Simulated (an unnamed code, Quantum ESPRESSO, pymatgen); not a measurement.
**Sn2S3 (Ottemannite): relaxed cells against the measured structure**

A determination of Sn2S3 (Ottemannite) (doi:10.1107/S0567740882007808, 1982; from the Crystallography Open Database) has the symmetry Pnma by its coordinates and, in the standard setting, a = 8.8780 Å, b = 3.7510 Å, c = 14.0200 Å; the temperature isn't stated. Of 1 other database entry left by a screen for date, conditions and known doubts (one for each paper, copies merged, outliers from papers on other subjects dropped), 1 agrees within 0.3 % on the edges; its volume differs by -0.3 %. The paper may order the axes otherwise. The calculations give a static lattice, without the thermal and zero-point expansion that the measured cell holds, so a cell somewhat smaller than measured can be the better one. How near does each level of theory come, and at what cost?

Method: plane-wave DFT, scalar-relativistic, without spin-orbit coupling; levels PBEsol, LDA, PBEsol-D3(BJ) and r2SCAN+rVV10, program as each step says, in the unnamed code.

## (1) The starting structure

It takes space group Pnma (No. 62, orthorhombic). Conventional cell: a = 8.878 Å, b = 3.751 Å, c = 14.020 Å, α = 90.00°, β = 90.00°, γ = 90.00°. Sn has 6 S at 2.50 to 2.60 Å nearest. Sn has 4 S at 2.65 to 3.14 Å nearest. Nearest to S lie 4 Sn at 2.57 to 3.14 Å. Nearest to S lie 3 Sn at 2.56 to 2.77 Å. S has 3 Sn at 2.50 to 2.65 Å nearest. Farther neighbours and most contacts between anions are not listed.

## (2) PBEsol, the base run

PBEsol is the base level; it sets the cell against which the other runs are read. The cutoff is 420 eV.

input.yaml

```yaml
crystal:
  lattice:
    - [8.878, 0.0, 0.0]
    - [0.0, 3.751, 0.0]
    - [0.0, 0.0, 14.02]
  atoms:
    - { symbol: Sn, position: [0.16494, 0.25, 0.05195] }
    - { symbol: Sn, position: [0.33506, 0.75, 0.55195] }
    - { symbol: Sn, position: [0.66494, 0.25, 0.44805] }
    - { symbol: Sn, position: [0.83506, 0.75, 0.94805] }
    - { symbol: Sn, position: [0.48509, 0.75, 0.16936] }
    - { symbol: Sn, position: [0.01491, 0.25, 0.66936] }
    - { symbol: Sn, position: [0.98509, 0.75, 0.33064] }
    - { symbol: Sn, position: [0.51491, 0.25, 0.83064] }
    - { symbol: S, position: [0.98047, 0.75, 0.1064] }
    - { symbol: S, position: [0.51953, 0.25, 0.6064] }
    - { symbol: S, position: [0.48047, 0.75, 0.3936] }
    - { symbol: S, position: [0.01953, 0.25, 0.8936] }
    - { symbol: S, position: [0.33879, 0.75, 0.99524] }
    - { symbol: S, position: [0.16121, 0.25, 0.49524] }
    - { symbol: S, position: [0.83879, 0.75, 0.50476] }
    - { symbol: S, position: [0.66121, 0.25, 0.00476] }
    - { symbol: S, position: [0.28631, 0.25, 0.21246] }
    - { symbol: S, position: [0.21369, 0.75, 0.71246] }
    - { symbol: S, position: [0.78631, 0.25, 0.28754] }
    - { symbol: S, position: [0.71369, 0.75, 0.78754] }
kpoints:
  mp_grid: { grid: [3, 7, 2] }
scf:
  occupations: { method: fermi_dirac, width: 0.05 }
hamiltonian:
  xc: pbesol
  pseudopotentials: { kind: paw, paw: { folder: soft_1 }, xc_functional: pbe }
relax:
  f_tol: 0.01
  max_steps: 60
  cell: { stress_tol: 0.02 }
output:
  forces: true
  stress: true
  write_density: true
  write_potential: true
  elf: true
  volumetric_format: npy
```

Started as:

```console
dft run input.yaml --threads 4 --pin off --max-ram 16384MiB --backend cpu --events-out ev --progress --plain --runs-dir out
```

Numbers of over 12 decimals in the logs are rounded to 6 here.

Output:

```text
Engine: dft, aarch64-unknown-linux-gnu
Pseudopotentials: kind: paw
Pseudopotential: Sn, paw, valence charge 14, recommended cutoff 420 eV (normal), soft_1/Sn.paw
Pseudopotential: S, paw, valence charge 6, recommended cutoff 420 eV (normal), soft_1/S.paw
Functional definition: PBEsol
  exchange = pbesol_x
  correlation = pbesol_c
Crystal: 20 atoms, lattice volume = 466.885 Å³
Basis set: ecut = 420 eV, 9143 PW (Γ), exchange–correlation on 120×54×192 points (8 copies of the dense FFT grid, shifted against one another)
Bands: 112, of which v1, the nominal top of the filled ones, is band 92 counted from 1 (91 counted from 0)
Symmetry: 8 space group operations
Space group: Pnma (ITA 62), of the structure as read, at distance tolerance 7.8e-5 Å
k-points: 16 of 42
Non-local potential: Sn, projectors of the file, l = 0: 2, l = 1: 2, l = 2: 2, l = 3: 1
Non-local potential: S, projectors of the file, l = 0: 2, l = 1: 2, l = 2: 1
PAW form: soft (Blöchl's): semilocal exchange-correlation on the pseudo side does not see the compensation charge
PAW frozen core: Sn, regenerated for the run's functional, and the local potential with it (the file was generated under x = pbe(κ = 0.804, μ = 0.219515), c = pbe(β = 0.066725))
PAW frozen core: S, regenerated for the run's functional, and the local potential with it (the file was generated under x = pbe(κ = 0.804, μ = 0.219515), c = pbe(β = 0.066725))
PAW one-centre angular grid: Sn, 590 points (default); XC on 64 Gauss nodes
PAW one-centre angular grid: S, 110 points (default); XC on 64 Gauss nodes
Initial density: superposition of atomic densities (chi_scale 0.1, normalization cell, long waves kept (reshape's long-wave potential 0.04 eV rms))
Initial wavefunctions: pseudopotential atomic-orbital guess
Functional: x = pbesol(κ = 0.804, μ = 0.123457), c = pbesol(β = 0.046)
SCF iter   1: F=—  HF=-58227.275749 eV  |F-HF|=—  |Δ(HF+E_count)|=         —  Δρ=2.69e-2  dr2=3.35e0  ethr=3.10e-3  ⟨swp⟩=7.2  Hψ=7888  notcnv=0  defer=34
preconditioner: auto → Resta (q_TF=auto, 2.336 Å⁻¹)  ε∞=3.2  [insulator: Δε(μ)=0.926 eV  Ē_g=15.771 eV  σ=0.050 eV  W_gap=1.00  n_scr=110 (ndim 8)  ℏωp=23.3 eV  f_vac=0.000  D(μ)=0.00/eV (n_scr^D=0)  ε∞_Penn≈3.2]
SCF iter   2: F=—  HF=-58226.550007 eV  |F-HF|=—  |Δ(HF+E_count)|=   7.26e-1  Δρ=1.47e-2  dr2=9.31e-1  ethr=1.82e-3  ⟨swp⟩=2.0  Hψ=2206  notcnv=0  defer=176
SCF iter   3: F=—  HF=-58226.379580 eV  |F-HF|=—  |Δ(HF+E_count)|=   1.70e-1  Δρ=2.22e-3  dr2=2.41e-2  ethr=5.06e-4  ⟨swp⟩=2.7  Hψ=2532  notcnv=0  defer=176
SCF iter   4: F=—  HF=-58226.379533 eV  |F-HF|=—  |Δ(HF+E_count)|=   4.73e-5  Δρ=6.04e-4  dr2=2.83e-3  ethr=1.31e-5  ⟨swp⟩=2.1  Hψ=2771  notcnv=0  defer=176
SCF iter   5: F=—  HF=-58226.379914 eV  |F-HF|=—  |Δ(HF+E_count)|=   3.81e-4  Δρ=1.84e-4  dr2=1.81e-4  ethr=1.54e-6  ⟨swp⟩=2.1  Hψ=2281  notcnv=0  defer=176
SCF iter   6: F=—  HF=-58226.380029 eV  |F-HF|=—  |Δ(HF+E_count)|=   1.15e-4  Δρ=4.72e-5  dr2=1.33e-5  ethr=9.86e-8  ⟨swp⟩=2.0  Hψ=2448  notcnv=0  defer=176
SCF iter   7: F=—  HF=-58226.379857 eV  |F-HF|=—  |Δ(HF+E_count)|=   1.72e-4  Δρ=1.16e-5  dr2=1.03e-6  ethr=7.25e-9  ⟨swp⟩=2.1  Hψ=3212  notcnv=0  defer=176
SCF iter   8: F=-58226.379857 eV  HF=-58226.379857 eV  |F-HF|=2.80e-8  |Δ(HF+E_count)|=   1.77e-7  Δρ=3.26e-6  dr2=8.17e-8  ethr=5.43e-11  ⟨swp⟩=11.8  Hψ=13604  notcnv=0
SCF 1 converged in 8 iterations: F = -58226.379857 eV  dr2 = 8.17e-8
  greatest PAW one-centre occupation: 0.994 electrons in one spin orbital (limit 2), on the Sn atom at site 3 (counted from 0), in its partial waves of l = 2
relax step   1: F+E_penalty+E_count = -58226.37985702 eV  Δ(F+E_penalty+E_count) = +0.000e0 eV  max|allowed force component| = 2.040e-1 eV/Å  Δτ_max = 0.0000 Å  P = +0.117 GPa  Ω = 466.885 Å³  (8 SCF iters, dr2 threshold 1.00e-7 eV, accepted)
[... from here on, the SCF cycles and remarks between the steps are left out ...]
relax step   2: F+E_penalty+E_count = -58226.24718586 eV  Δ(F+E_penalty+E_count) = +1.327e-1 eV  max|allowed force component| = 4.095e-1 eV/Å  Δτ_max = 0.1494 Å  P = +1.052 GPa  Ω = 441.415 Å³  energy of the carried Pulay correction = +2.696e-3 eV  (7 SCF iters, dr2 threshold 2.00e-6 eV, rejected (line search))
relax step   3: F+E_penalty+E_count = -58226.41637964 eV  Δ(F+E_penalty+E_count) = -3.652e-2 eV  max|allowed force component| = 2.743e-2 eV/Å  Δτ_max = 0.0402 Å  P = +0.140 GPa  Ω = 459.661 Å³  energy of the carried Pulay correction = +7.495e-4 eV  (10 SCF iters, accepted)
relax step   4: F+E_penalty+E_count = -58226.42147451 eV  Δ(F+E_penalty+E_count) = -5.095e-3 eV  max|allowed force component| = 3.651e-2 eV/Å  Δτ_max = 0.0442 Å  P = +0.052 GPa  Ω = 456.838 Å³  energy of the carried Pulay correction = +1.046e-3 eV  (6 SCF iters, dr2 threshold 2.71e-7 eV, accepted)
relax step   5: F+E_penalty+E_count = -58226.42011544 eV  Δ(F+E_penalty+E_count) = +1.359e-3 eV  max|allowed force component| = 5.218e-2 eV/Å  Δτ_max = 0.0206 Å  P = -0.073 GPa  Ω = 459.469 Å³  energy of the carried Pulay correction = +7.696e-4 eV  (6 SCF iters, dr2 threshold 9.76e-8 eV, rejected (line search))
relax step   6: F+E_penalty+E_count = -58226.42299936 eV  Δ(F+E_penalty+E_count) = -1.525e-3 eV  max|allowed force component| = 4.616e-3 eV/Å  Δτ_max = 0.0067 Å  P = +0.008 GPa  Ω = 457.831 Å³  energy of the carried Pulay correction = +9.413e-4 eV  (8 SCF iters, accepted)
relax step   7: F+E_penalty+E_count = -58226.42308825 eV  Δ(F+E_penalty+E_count) = -8.888e-5 eV  max|allowed force component| = 2.752e-3 eV/Å  Δτ_max = 0.0042 Å  P = -0.006 GPa  Ω = 458.096 Å³  energy of the carried Pulay correction = +9.134e-4 eV  (6 SCF iters, dr2 threshold 2.33e-9 eV, accepted)
relax step   8: F+E_penalty+E_count = -58226.42221271 eV  Δ(F+E_penalty+E_count) = +8.755e-4 eV  max|allowed force component| = 2.747e-3 eV/Å  Δτ_max = 0.0000 Å  P = -0.007 GPa  Ω = 458.096 Å³  stress off target by 1.16e-2 GPa  SCF on the basis re-selected at this cell (its energy is not comparable with the rows above)  (6 SCF iters)
basis re-selected at this cell: Δ(F+E_penalty+E_count) = +8.755e-4 eV, ΔP = -0.001 GPa vs the last step (what re-selecting the basis moved, of the pressure what is left beyond the Pulay correction that the steps carried, after the strain that the cell walked since its last selection, with what the two solves' SCF thresholds leave and, on support functions, any second-order correction that the steps lacked; it is no m [...]
SCF converged after 6 iterations
Free energy (F): -58226.422213 eV
Harris-Foulkes:  -58226.422213 eV  (|F-HF|=2.18e-11)
Internal energy: -58226.420942 eV  (E = F + TS)
E sigma→0 (E₀):  -58226.421577 eV
Entropy (-TS):   -0.001271 eV (-0.064 meV/atom)
Fermi energy:    8.137932 eV
--- Per-component energies (eV) ---
  E_band       = -846.136579
  E_kinetic    = 2604.445856
  E_local      = -11437.593180  (includes V_loc(G=0)·N_el)
  E_nonlocal   = 1594.676087
  E_hartree    = 5365.159490
  E_xc         = -2050.369575
  E_vxc        = -1629.843989  (∫ρ·V_xc dr)
  E_paw        = -41477.978233  (= ΣΔE_a)
  E_vpaw       = -2708.142627  (= ΣTr[D̂ρ^β])
  E_aug_tail   = 0.002332  (compensation charges beyond the density's cutoff)
  E_ewald      = -12827.785828
  E_core_change = 3.022109  (= ΣΔE_core)
  E_smearing   = -0.001271  (= −TS)
  E_closure    = -0.000000  (closes the sum)
  Σ components = -58226.422213   (vs F -58226.422213, Δ=0.00e0)
--- Forces (eV/Å), atoms counted from 1 ---
  atom   1  Sn    -0.00271790    -0.00000000     0.00119141
  atom   2  Sn     0.00271790     0.00000000     0.00119141
  atom   3  Sn    -0.00271790    -0.00000000    -0.00119141
  atom   4  Sn     0.00271790     0.00000000    -0.00119141
  atom   5  Sn    -0.00079980    -0.00000000    -0.00021093
  atom   6  Sn     0.00079980     0.00000000    -0.00021093
  atom   7  Sn    -0.00079980    -0.00000000     0.00021093
  atom   8  Sn     0.00079980     0.00000000     0.00021093
  atom   9  S      0.00274723    -0.00000000     0.00106705
  atom  10  S     -0.00274723     0.00000000     0.00106705
  atom  11  S      0.00274723    -0.00000000    -0.00106705
  atom  12  S     -0.00274723     0.00000000    -0.00106705
  atom  13  S      0.00205636     0.00000000     0.00098008
  atom  14  S     -0.00205636    -0.00000000     0.00098008
  atom  15  S      0.00205636     0.00000000    -0.00098008
  atom  16  S     -0.00205636    -0.00000000    -0.00098008
  atom  17  S     -0.00091220     0.00000000    -0.00252602
  atom  18  S      0.00091220     0.00000000    -0.00252602
  atom  19  S     -0.00091220     0.00000000     0.00252602
  atom  20  S      0.00091220     0.00000000     0.00252602
  max |Σ_I F_I| component: 5.10e-18 eV/Å
--- Stress (GPa, compression-positive) ---
       -0.005868      -0.000000       0.000000
       -0.000000      -0.002942      -0.000000
        0.000000      -0.000000      -0.011623
  P = ⅓ Tr σ = -0.0068 GPa (-0.068 kbar)
--- Band table (eV; the first three rows and the last of 16) ---
  k-point 0: bands = [... 88 lower, 6.7018, 7.1495, 7.8833, 7.9285, 8.6918, 8.8193, 8.8228, 9.1117, ... 16 higher]
  k-point 1: bands = [... 88 lower, 6.7983, 6.7983, 7.9105, 7.9105, 8.4132, 8.4132, 9.1453, 9.1453, ... 16 higher]
  k-point 2: bands = [... 88 lower, 7.0219, 7.2109, 7.5942, 7.7295, 8.9931, 9.0392, 9.3750, 9.6370, ... 16 higher]
  k-point 15: bands = [... 88 lower, 6.6052, 6.6052, 6.8387, 6.8387, 8.6491, 8.6491, 9.1887, 9.1887, ... 16 higher]
--- Relaxed structure (7 steps of the walk, 5 accepted, 1 SCFs on fresh bases) ---
  F+E_penalty+E_count = -58226.42221271 eV   max|allowed force component| = 2.747e-3 eV/Å   (the final SCF, on the basis selected at the relaxed cell)
  cell:  # Å, volume = 458.0963 Å³
    - [8.794108, 0.0, 0.0]
    - [0.0, 3.770864, 0.0]
    - [0.0, 0.0, 13.814150]
  atoms:
    - { symbol: Sn, position: [0.167575, 0.250000, 0.051238] }
    - { symbol: Sn, position: [0.332425, 0.750000, 0.551238] }
    - { symbol: Sn, position: [0.667575, 0.250000, 0.448762] }
    - { symbol: Sn, position: [0.832425, 0.750000, 0.948762] }
    - { symbol: Sn, position: [0.492073, 0.750000, 0.168797] }
    - { symbol: Sn, position: [0.00792709, 0.250000, 0.668797] }
    - { symbol: Sn, position: [0.992073, 0.750000, 0.331203] }
    - { symbol: Sn, position: [0.507927, 0.250000, 0.831203] }
    - { symbol: S, position: [0.982896, 0.750000, 0.108849] }
    - { symbol: S, position: [0.517104, 0.250000, 0.608849] }
    - { symbol: S, position: [0.482896, 0.750000, 0.391151] }
    - { symbol: S, position: [0.017104, 0.250000, 0.891151] }
    - { symbol: S, position: [0.343750, 0.750000, 0.992403] }
    - { symbol: S, position: [0.156250, 0.250000, 0.492403] }
    - { symbol: S, position: [0.843750, 0.750000, 0.507597] }
    - { symbol: S, position: [0.656250, 0.250000, 0.00759725] }
    - { symbol: S, position: [0.292010, 0.250000, 0.214195] }
    - { symbol: S, position: [0.207990, 0.750000, 0.714195] }
    - { symbol: S, position: [0.792010, 0.250000, 0.285805] }
    - { symbol: S, position: [0.707990, 0.750000, 0.785805] }
```

Run time: 91 s. Hardware: 4 threads of Arm Neoverse V2, shared host; peak memory 1.6 GiB; 6 min of CPU time.

The PAW files were generated with PBE; the program regenerates their frozen core and local potential for this functional.

The steps of the relaxation:

```csv
step,energy less that of the first step (eV),largest force component (eV/Å),pressure (GPa),volume (Å³)
1,0.0000,0.2040,0.12,466.89
2,0.1327,0.4095,1.05,441.41
3,-0.0365,0.0274,0.14,459.66
4,-0.0416,0.0365,0.05,456.84
5,-0.0403,0.0522,-0.07,459.47
6,-0.0431,0.0046,0.01,457.83
7,-0.0432,0.0028,-0.01,458.10
8*,-0.0424,0.0027,-0.01,458.10
```

Relaxation steps marked * repeat the geometry before them on a plane-wave basis chosen anew for their cell, so energy and pressure can jump there. Relaxation steps 2, 5 were tried and not accepted.

The run keeps the 8 symmetry operations that it works with, so distortions that break them were not tested.

```csv
"conventional cell, symmetrised",before,after,change
a (Å),8.878,8.794,-0.9 %
b (Å),3.751,3.771,+0.5 %
c (Å),14.020,13.814,-1.5 %
volume (Å³/atom),23.34,22.90,-1.9 %
```

The atoms that moved most (Å, as changes of fractional coordinates times the final cell):

```csv
atom,dx,dy,dz,length
Sn7,0.061,0.000,0.008,0.062
Sn6,-0.061,0.000,-0.008,0.062
Sn8,-0.061,0.000,0.008,0.062
Sn5,0.061,0.000,-0.008,0.062
S14,-0.044,0.000,-0.039,0.059
S16,-0.044,0.000,0.039,0.059
S15,0.044,0.000,0.039,0.059
S13,0.044,0.000,-0.039,0.059
```

The relaxed structure:

```xyz
20
Lattice="8.7941 0.0000 0.0000 0.0000 3.7709 0.0000 0.0000 0.0000 13.8142" Properties=species:S:1:pos:R:3 pbc="T T T"
Sn    1.4737    0.9427    0.7078
Sn    2.9234    2.8281    7.6149
Sn    5.8707    0.9427    6.1993
Sn    7.3204    2.8281   13.1063
Sn    4.3273    2.8281    2.3318
Sn    0.0697    0.9427    9.2389
Sn    8.7244    2.8281    4.5753
Sn    4.4668    0.9427   11.4824
S     8.6437    2.8281    1.5037
S     4.5475    0.9427    8.4107
S     4.2466    2.8281    5.4034
S     0.1504    0.9427   12.3105
S     3.0230    2.8281   13.7092
S     1.3741    0.9427    6.8021
S     7.4200    2.8281    7.0120
S     5.7711    0.9427    0.1049
S     2.5680    0.9427    2.9589
S     1.8291    2.8281    9.8660
S     6.9650    0.9427    3.9482
S     6.2261    2.8281   10.8552
```

Conventional cell: a = 8.7941 Å (-0.94 %), b = 3.7709 Å (+0.53 %), c = 13.8141 Å (-1.47 %); volume 22.905 Å³ an atom.

PBEsol: volume error -1.9 %.

ELF in the ac plane at fractional y = 0.250, with atoms of Sn and S within 0.2 Å of it. It is the smooth field of the valence electrons, not physical close to the nuclei.

Values, 13 rows by 16 columns, each cell a mean:
```
0.64 0.69 0.46 0.20 0.12 0.07 0.08 0.13 0.45 0.75 0.66 0.65 0.47 0.17 0.37 0.62
0.31 0.77 0.74 0.18 0.04 0.29 0.42 0.25 0.16 0.24 0.25 0.14 0.05 0.15 0.63 0.65
0.56 0.47 0.22 0.04 0.04 0.38 0.46 0.21 0.11 0.21 0.18 0.09 0.04 0.04 0.21 0.47
0.19 0.21 0.15 0.08 0.04 0.06 0.21 0.35 0.37 0.27 0.10 0.04 0.04 0.25 0.44 0.29
0.07 0.20 0.19 0.08 0.03 0.11 0.54 0.70 0.56 0.81 0.65 0.14 0.05 0.41 0.45 0.17
0.35 0.59 0.66 0.55 0.29 0.16 0.53 0.68 0.49 0.76 0.60 0.18 0.06 0.07 0.17 0.22
0.64 0.80 0.30 0.55 0.71 0.22 0.08 0.19 0.34 0.30 0.15 0.15 0.22 0.13 0.04 0.08
0.28 0.62 0.74 0.69 0.41 0.08 0.02 0.06 0.18 0.21 0.10 0.13 0.28 0.22 0.08 0.05
0.08 0.06 0.07 0.15 0.25 0.19 0.07 0.03 0.05 0.12 0.38 0.69 0.64 0.64 0.60 0.25
0.05 0.06 0.43 0.83 0.71 0.69 0.62 0.21 0.03 0.08 0.54 0.85 0.48 0.54 0.73 0.30
0.03 0.09 0.48 0.79 0.46 0.54 0.72 0.33 0.09 0.05 0.11 0.36 0.51 0.43 0.19 0.04
0.15 0.21 0.18 0.27 0.43 0.37 0.19 0.07 0.14 0.37 0.50 0.45 0.21 0.04 0.02 0.06
0.21 0.21 0.06 0.08 0.23 0.15 0.04 0.07 0.61 0.81 0.44 0.63 0.71 0.21 0.04 0.08
```
Columns run along a (8.8 Å), rows up along c (13.8 Å). Atoms in or near the plane, at fractional coordinates: Sn at (0.17, 0.05), Sn at (0.67, 0.45), Sn at (0.01, 0.67), Sn at (0.51, 0.83), S at (0.52, 0.61), S at (0.02, 0.89), S at (0.16, 0.49), S at (0.66, 0.01), S at (0.29, 0.21), S at (0.79, 0.29).

Valence density in the ac plane at fractional y = 0.250, with atoms of Sn and S within 0.2 Å of it. It is the smooth field of the valence electrons, not physical close to the nuclei.

Ten steps, logarithmic in the rise over the least value, from '_' (0 e/Å³) to '@' (11 e/Å³), each cell a mean:
```
----------::....________..::==++======--......::::
==++==--..__________......::::------::......::====
--====--..________..::==**++==::....______..--====
======::..________::==##@@@@##==..__________::--==
::::::..__________::==##@@%%##==....__________..::
::....____________..::--====--....____________..::
**++--....____________..........__________..::--++
@@%%**--..__________..::------::..________..--**%%
%%%%++::..________..--==========::________..::++%%
==--::::::....__..::--====--++==::..________..::--
..::--====--::......::--======--::....__________..
..--==========::........::::----====--::..________
..--==========::..______..::==##@@@@##==::..______
..::--====--::..________..::==##@@@@##==::________
____........______________..::==++++==--::....____
______________________________..::--======--::....
__________....::....____________::--======++==::..
________::--======--::..________..--==========::..
______..--====--====--..________..::--====--::..__
______..::==========--....____________....________
__....::----------::....__________________________
..::==**##**==::..__________..::::::..____________
..--**@@@@@@**--..________::--======--::..________
..::++##%%##==::..______..::====--====--::______..
```
Columns run along a (8.8 Å), rows up along c (13.8 Å). Atoms in or near the plane, at fractional coordinates: Sn at (0.17, 0.05), Sn at (0.67, 0.45), Sn at (0.01, 0.67), Sn at (0.51, 0.83), S at (0.52, 0.61), S at (0.02, 0.89), S at (0.16, 0.49), S at (0.66, 0.01), S at (0.29, 0.21), S at (0.79, 0.29).

[end of part 1 of 2]

[Logs are printed without paths, hosts, clocks, repeated set-up lines and the standing remarks that a program may print on its own settings, such as how far it seeks lower states.]

[Hosts, paths, dates, database ids (printed as entryN), source tags and the programs' standing remarks are cut or masked in the printed files.]

[Quantum ESPRESSO's closing line is left out.]

[This study's Quantum ESPRESSO runs used version 7.5.]
